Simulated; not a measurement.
**ZnCl2 (model structure): what the settings do to the optical spectrum**

Aim: to see which settings the spectrum of ZnCl2 (model structure) depends on, and what each costs. The structure is a model built here, which may or may not match a known phase.

Method: DFT, PBE, plane-wave PAW, default files, scalar-relativistic, independent-particle optical response without local fields.

**1. Starting point**

The cell holds 3 atoms: 1 Zn and 2 Cl. Its edges and angles: a = 3.638 Å, b = 3.638 Å, c = 29.221 Å, α = 90.0°, β = 90.0°, γ = 60.2°. All Cd replaced by Zn in a single layer of CdCl2. Vacuum lies along c. The height across the vacuum is the one that the program set for its solve, not the one typed.

**2. Relaxation**

The structure was built or cut out here, so it is relaxed before any spectrum is computed.

This step: DFT, PBE, plane-wave PAW, default files, scalar-relativistic, relaxation.

File input.yaml:

```yaml
crystal:
  lattice:
    - [3.63839515, 0.0, 0.0]
    - [1.80702624, 3.15763662, 0.0]
    - [0.0, 0.0, 18.87396684]
  atoms:
    - { symbol: Zn, position: [0.66717091, 0.66549302, 0.5] }
    - { symbol: Cl, position: [0.0, 0.0, 0.57180388] }
    - { symbol: Cl, position: [0.33434183, 0.33098603, 0.42819612] }
  periodic: [true, true, false]
kpoints:
  mp_grid: { grid: [8, 8, 1] }
scf:
  occupations: { method: fermi_dirac, width: 0.05 }
hamiltonian:
  xc: pbe
  pseudopotentials: { kind: paw }
output:
  forces: true
  stress: true
relax:
  f_tol: 0.02
  max_steps: 50
  cell: {}
```

Run with:

```sh
> dft run input.yaml --threads 4 --pin off --max-ram 8192MiB --backend cpu --events-out ev --progress --plain --runs-dir out
```

Numbers of over 12 decimals in the logs are rounded to 6 here.

The log of the run:

```text
[...]
F+E_penalty+E_count = -5481.28743185 eV   max|allowed force component| = 1.571e-3 eV/Å   (the final SCF, on the basis selected at the relaxed cell)
  cell:  # Å, volume = 328.1597 Å³
    - [3.601171, 0.00465414, 0]
    - [1.792578, 3.120832, 0]
    - [0, 0, 29.220896]
  atoms:
    - { symbol: Zn, position: [0.667171, 0.665493, 0.322953] }
    - { symbol: Cl, position: [-7.528999552804268e-6, -0.00116332, 0.369763] }
    - { symbol: Cl, position: [0.334349, 0.332149, 0.276143] }
[key lines of the parts left out:]
SCF converged after 7 iterations
Free energy (F): -5481.287432 eV
Fermi energy:    -5.590002 eV
P = ½ c Tr σ = 0.0024 N/m
```

It took 9.5 s on 4 threads of Intel Xeon 6975P-C (Granite Rapids), shared host; peak memory 0.73 GiB; 35 s of CPU time.

With the open boundary the program solves in a cell lengthened to 29.2 Å along the normal; volumes below are of that cell.

Step by step:

| step | energy less that of the first step (eV) | largest force component (eV/Å) | volume (Å³) |
| --- | --- | --- | --- |
| 1 | 0.0000 | 0.0234 | 335.71 |
| 2 | -0.0040 | 0.0382 | 331.74 |
| 3 | 0.0039 | 0.2670 | 326.52 |
| 4 | -0.0054 | 0.0032 | 329.19 |
| 5 | -0.0056 | 0.0016 | 328.16 |
| 6* | -0.0052 | 0.0016 | 328.16 |

Relaxation steps marked * repeat the geometry before them on a plane-wave basis chosen anew for their cell, so energy and pressure can jump there. Relaxation step 3 was tried and not accepted.

The run keeps the 2 symmetry operations that it works with, so distortions that break them were not tested.

```csv
cell as run,before,after,change
a (Å),3.638,3.601,-1.0 %
b (Å),3.638,3.599,-1.1 %
γ (°),60.22,60.05,-0.3 %
```

The atoms that moved most (Å, along periodic axes as changes of fractional coordinates times the final cell, across vacuum about the mean position):

| atom | dx | dy | dz | length |
| --- | --- | --- | --- | --- |
| Cl2 | -0.002 | -0.004 | 0.013 | 0.013 |
| Cl3 | 0.002 | 0.004 | -0.013 | 0.013 |

The relaxed structure:

```cif
data_structure
_symmetry_space_group_name_H-M 'P 1'
_symmetry_Int_Tables_number 1
_cell_length_a 3.6012
_cell_length_b 3.5990
_cell_length_c 29.2209
_cell_angle_alpha 90.000
_cell_angle_beta 90.000
_cell_angle_gamma 60.053
_cell_volume 328.16
loop_
_atom_site_label
_atom_site_type_symbol
_atom_site_fract_x
_atom_site_fract_y
_atom_site_fract_z
_atom_site_occupancy
Zn1 Zn 0.66717 0.66549 0.32295 1
Cl2 Cl 0.99999 0.99884 0.36976 1
Cl3 Cl 0.33435 0.33215 0.27614 1
```

The relaxation ends with a largest force component of 0.0016 eV/Å.

**3. Spectrum**

The spectrum is a sum over vertical transitions between filled and empty bands at the fixed density, so many empty bands are needed.

This step: DFT, PBE, plane-wave PAW, default files, scalar-relativistic, independent-particle optical response without local fields.

File input.yaml:

```yaml
crystal:
  lattice:
    - [3.6011712453, 0.0046541431, 0.0]
    - [1.7925779798, 3.1208324033, 0.0]
    - [0.0, 0.0, 17.74]
  atoms:
    - { symbol: Zn, position: [0.6671709133, 0.6654930167, 0.5] }
    - { symbol: Cl, position: [-7.529e-06, -0.0011633235, 0.577104695] }
    - { symbol: Cl, position: [0.3343493557, 0.3321493568, 0.422895305] }
kpoints:
  mp_grid: { grid: [9, 9, 1] }
scf:
  occupations: { method: fixed }
hamiltonian:
  xc: pbe
  pseudopotentials: { kind: paw }
output:
  optics:
    e_range: [0, 15]
    de: 0.05
    sigma: 0.1
    nscf_kmesh: { grid: [16, 16, 1] }
    bands: { spectra_wanted_up_to: 15 }
```

The log of the run:

```text
[...]
Crystal: 3 atoms, lattice volume = 199.226 Å³
Basis set: ecut = 420 eV, 3871 PW (Γ)
Bands: 17, of which v1, the nominal top of the filled ones, is band 13 counted from 1 (12 counted from 0)
[...]
k-points: 41 of 81
[...]
SCF 1 converged in 10 iterations: F = -5481.287468 eV  dr2 = 9.47e-13
[...]
SCF converged after 10 iterations
Free energy (F): -5481.287468 eV
[...]
Fermi energy:    -4.386364 eV
[...]
(head of the table of spectra)
# eps_inf(xx yy zz) = 2.019221 2.019225 1.898314
# eps_inf_bands = all
# eps_inf_summed_bands(xx yy zz) = 1.994862 1.994866 1.873599
# eps_inf_completed(xx yy zz) = 2.019221 2.019225 1.898314
# k_sum = mesh_cells
# eps2_relative_error = 0.0007
# eps_inf_relative_error = 0.0042
# f_sum_n_eff(xx yy zz) = 13.620280 13.620000 13.567084 of n_electrons = 26.000000
# f_sum_n_eff_momentum_only(xx yy zz) = 17.219550 17.219727 17.102651
# n_bands = 46
# n_bands_set_by = photon_energy
# valid_up_to_ev = 19.911344
# evaluated_top_ev = 37.950000
# all_electron_strengths = true
# band_completion = completed
# lanczos_steps = 8
# wanted_up_to_ev = 15.000000
# change_inside_cells = 0.0004 (estimated)
```

The job ended after 22 s (4 threads; peak memory 1.9 GiB).

This step gave:

* static polarisability along x: 1.439 Å
* onset (0.5 % absorbance, or the direct gap if higher): 4.775 eV
* strongest absorbance peak: 7.564 eV
* peak absorbance: 20.27 %
* least direct gap on the mesh: 4.477 eV
* bands summed: 46
* spectra valid up to: 19.91 eV
* program's estimate of the k-sum error in Im epsilon: 0.07 %
* electrons in the f-sum: 13.62

The absorbance of the free sheet, E ∥ x or y has structure finer than the step of the table below, so its rows give means over 0.25 eV, whole bins alone (the curve runs from 0 to 15 eV). Peaks (eV: height): 6.300: 17.3, 7.550: 20.2, 9.250: 14.8, 10.250: 16.4, 11.250: 15.1, 12.700: 10.5.

Absorbance of the free sheet, E ∥ x or y against photon energy; means over each step:

```
photon energy (eV)  absorbance of the free sheet, E ∥ x or y (%)
              4.25                                        6.3e-4
              4.50                                        0.0724
              4.75                                         0.559
              5.00                                          2.64
              5.25                                          3.20
              5.50                                          3.55
              5.75                                          3.66
              6.00                                          3.72
              6.25                                          13.2
              6.50                                          11.5
              6.75                                          9.23
              7.00                                          8.26
              7.25                                          10.4
              7.50                                          17.8
              7.75                                          16.7
              8.00                                          11.5
              8.25                                          6.46
              8.50                                          6.79
              8.75                                          7.57
              9.00                                          8.79
              9.25                                          13.4
              9.50                                          9.94
              9.75                                          10.2
             10.00                                          12.4
             10.25                                          15.6
             10.50                                          12.8
             10.75                                          11.0
             11.00                                          10.2
             11.25                                          14.0
             11.50                                          11.9
             11.75                                          9.83
             12.00                                          7.79
             12.25                                          7.44
             12.50                                          9.45
             12.75                                          9.60
             13.00                                          7.17
             13.25                                          7.81
             13.50                                          8.48
             13.75                                          6.80
             14.00                                          5.26
             14.25                                          5.49
             14.50                                          6.19
             14.75                                          7.35
```

**4. Biaxial strain, x +6.0 %, y +6.0 %**

Deforming the cell changes overlaps and with them gaps and oscillator strengths.

input.yaml: that of step 3 with these lines changed.

```diff
@@ -2,4 +2,4 @@
   lattice:
-    - [3.6011712453, 0.0046541431, 0.0]
-    - [1.7925779798, 3.1208324033, 0.0]
+    - [3.81724152, 0.0049333917, 0.0]
+    - [1.9001326586, 3.3080823475, 0.0]
     - [0.0, 0.0, 17.74]
@@ -10,3 +10,3 @@
 kpoints:
-  mp_grid: { grid: [9, 9, 1] }
+  mp_grid: { grid: [8, 8, 1] }
 scf:
@@ -21,3 +21,3 @@
     sigma: 0.1
-    nscf_kmesh: { grid: [16, 16, 1] }
+    nscf_kmesh: { grid: [14, 14, 1] }
     bands: { spectra_wanted_up_to: 15 }
```

The log of the run:

```text
[...]
Crystal: 3 atoms, lattice volume = 223.850 Å³
Basis set: ecut = 420 eV, 4403 PW (Γ)
Bands: 17, of which v1, the nominal top of the filled ones, is band 13 counted from 1 (12 counted from 0)
[...]
k-points: 34 of 64
[...]
SCF 1 converged in 9 iterations: F = -5481.123351 eV  dr2 = 9.50e-12
[...]
SCF converged after 9 iterations
Free energy (F): -5481.123351 eV
[...]
Fermi energy:    -4.995330 eV
[...]
(head of the table of spectra)
# eps_inf(xx yy zz) = 2.017146 2.017161 1.862546
# eps_inf_bands = all
# eps_inf_summed_bands(xx yy zz) = 1.994220 1.994235 1.839088
# eps_inf_completed(xx yy zz) = 2.017146 2.017161 1.862546
# k_sum = mesh_cells
# eps2_relative_error = 0.0010
# eps_inf_relative_error = 0.0040
# f_sum_n_eff(xx yy zz) = 13.477776 13.477349 13.413056 of n_electrons = 26.000000
# f_sum_n_eff_momentum_only(xx yy zz) = 17.144692 17.144768 16.932406
# n_bands = 48
# n_bands_set_by = photon_energy
# valid_up_to_ev = 19.603332
# evaluated_top_ev = 36.150000
# all_electron_strengths = true
# band_completion = completed
# lanczos_steps = 9
# wanted_up_to_ev = 15.000000
# change_inside_cells = 0.0003 (estimated)
```

Run time: 20 s. Hardware: 4 threads; peak memory 1.7 GiB; 76 s of CPU time.

Read-outs, printed or worked out from the files:

* static polarisability along x: 1.436 Å
* onset (0.5 % absorbance, or the direct gap if higher): 4.021 eV
* strongest absorbance peak: 9.765 eV
* peak absorbance: 16.16 %
* least direct gap on the mesh: 3.893 eV
* bands summed: 48
* spectra valid up to: 19.60 eV
* program's estimate of the k-sum error in Im epsilon: 0.1 %
* electrons in the f-sum: 13.48

The atoms keep their fractional positions in the strained cell; they aren't relaxed.

The absorbance of the free sheet has structure finer than the step of the table below, so its rows give means over 0.5 eV, whole bins alone (the curve runs from 0 to 15 eV). Peaks (eV: height): base run 6.30: 17.3, 7.55: 20.2, 9.25: 14.8, 10.25: 16.4, 11.25: 15.1, 12.70: 10.5; biaxial strain, x +6.0 %, y +6.0 % 5.70: 13.8, 6.85: 10.6, 7.45: 15.4, 9.10: 11.0, 9.75: 16.1, 10.90: 14.0, 12.40: 10.1.

The runs together. Table of absorbance of the free sheet by photon energy; means over each step:

```csv
photon energy (eV),base run (%),"biaxial strain, x +6.0 %, y +6.0 % (%)"
3.5,0,1.7e-4
4.0,0,0.844
4.5,0.102,3.47
5.0,2.32,3.44
5.5,3.56,8.72
6.0,5.24,7.86
6.5,12.3,7.46
7.0,8.54,8.02
7.5,16.3,11.9
8.0,11.4,6.63
8.5,6.80,6.24
9.0,9.60,9.63
9.5,10.9,10.4
10.0,12.7,9.66
10.5,13.2,8.40
11.0,11.1,11.7
11.5,12.0,9.22
12.0,7.90,6.98
12.5,9.33,7.59
13.0,7.69,6.98
13.5,8.15,5.63
14.0,5.45,5.73
14.5,6.37,5.46
```

The static polarisability stays at 1.44 Å, the least direct gap goes from 4.48 to 3.89 eV, the onset goes from 4.78 to 4.02 eV and the strongest peak, at 7.56 eV before, now lies at 9.77 eV (another peak of like height takes the lead), at about the same cost.

**5. Sum at the mesh points, 15×15×1**

How good is the plain sum over mesh points?

input.yaml: that of step 4 with these lines changed.

```diff
@@ -2,4 +2,4 @@
   lattice:
-    - [3.81724152, 0.0049333917, 0.0]
-    - [1.9001326586, 3.3080823475, 0.0]
+    - [3.6011712453, 0.0046541431, 0.0]
+    - [1.7925779798, 3.1208324033, 0.0]
     - [0.0, 0.0, 17.74]
@@ -10,3 +10,3 @@
 kpoints:
-  mp_grid: { grid: [8, 8, 1] }
+  mp_grid: { grid: [9, 9, 1] }
 scf:
@@ -21,3 +21,4 @@
     sigma: 0.1
-    nscf_kmesh: { grid: [14, 14, 1] }
+    nscf_kmesh: { grid: [15, 15, 1] }
+    kdotp_interpolation: "off"
     bands: { spectra_wanted_up_to: 15 }
```

The log of the run:

```text
[...]
Crystal: 3 atoms, lattice volume = 199.226 Å³
Basis set: ecut = 420 eV, 3871 PW (Γ)
Bands: 17, of which v1, the nominal top of the filled ones, is band 13 counted from 1 (12 counted from 0)
[...]
k-points: 41 of 81
[...]
SCF 1 converged in 10 iterations: F = -5481.287468 eV  dr2 = 9.47e-13
[...]
SCF converged after 10 iterations
Free energy (F): -5481.287468 eV
[...]
Fermi energy:    -4.386364 eV
[...]
(head of the table of spectra)
# eps_inf(xx yy zz) = 2.019254 2.019260 1.898386
# eps_inf_bands = all
# eps_inf_summed_bands(xx yy zz) = 1.994889 1.994896 1.873612
# eps_inf_completed(xx yy zz) = 2.019254 2.019260 1.898386
# k_sum = mesh_points (output.optics.kdotp_interpolation: off)
# eps_inf_relative_error = 0.0020
# f_sum_n_eff(xx yy zz) = 13.622082 13.622113 13.567516 of n_electrons = 26.000000
# f_sum_n_eff_momentum_only(xx yy zz) = 17.222871 17.222930 17.106832
# n_bands = 46
# n_bands_set_by = photon_energy
# valid_up_to_ev = 20.069307
# evaluated_top_ev = 37.500000
# all_electron_strengths = true
# band_completion = completed
# lanczos_steps = 9
# wanted_up_to_ev = 15.000000
```

The job ended after 12 s (4 threads; peak memory 1.3 GiB).

Numbers from this step:

```
static polarisability along x : 1.439 Å
least direct gap on the mesh  : 4.477 eV
bands summed                  : 46
spectra valid up to           : 20.07 eV
electrons in the f-sum        : 13.62
```

The sum runs over mesh points 0.13 Å⁻¹ apart with no interpolation, so peaks are partly noise of the mesh and static values carry its error.

The absorbance of the free sheet has structure finer than the step of the table below, so its rows give means over 0.5 eV, whole bins alone (the curve runs from 0 to 15 eV). Peaks (eV: height): base run 6.30: 17.3, 7.55: 20.2, 9.25: 14.8, 10.25: 16.4, 11.25: 15.1, 12.70: 10.5; sum at the mesh points, 15×15×1 6.30: 15.5, 7.10: 10.1, 7.70: 20.5, 9.30: 15.3, 10.25: 16.0, 11.20: 14.6, 12.70: 10.2.

The runs together. The absorbance of the free sheet by photon energy; means over each step:

```
photon energy (eV)  base run (%)  sum at the mesh points, 15×15×1 (%)
               4.0             0                                    0
               4.5         0.102                                0.116
               5.0          2.32                                 2.56
               5.5          3.56                                 3.63
               6.0          5.24                                 5.02
               6.5          12.3                                 12.0
               7.0          8.54                                 8.77
               7.5          16.3                                 16.5
               8.0          11.4                                 10.5
               8.5          6.80                                 7.16
               9.0          9.60                                 9.54
               9.5          10.9                                 10.9
              10.0          12.7                                 12.8
              10.5          13.2                                 13.2
              11.0          11.1                                 11.2
              11.5          12.0                                 12.1
              12.0          7.90                                 7.77
              12.5          9.33                                 9.26
              13.0          7.69                                 7.62
              13.5          8.15                                 8.18
              14.0          5.45                                 5.49
              14.5          6.37                                 6.35
```

The static polarisability stays at 1.44 Å and the least direct gap stays at 4.48 eV, in 52 % of the base run's time.

(Part 1 of 2 ends here.)

[Logs are printed without paths, hosts, clocks, repeated set-up lines and the standing remarks that a program may print on its own settings, such as how far it seeks lower states.]

[Hosts, paths, dates, database ids (printed as entryN), source tags and the programs' standing remarks are cut or masked in the printed files.]
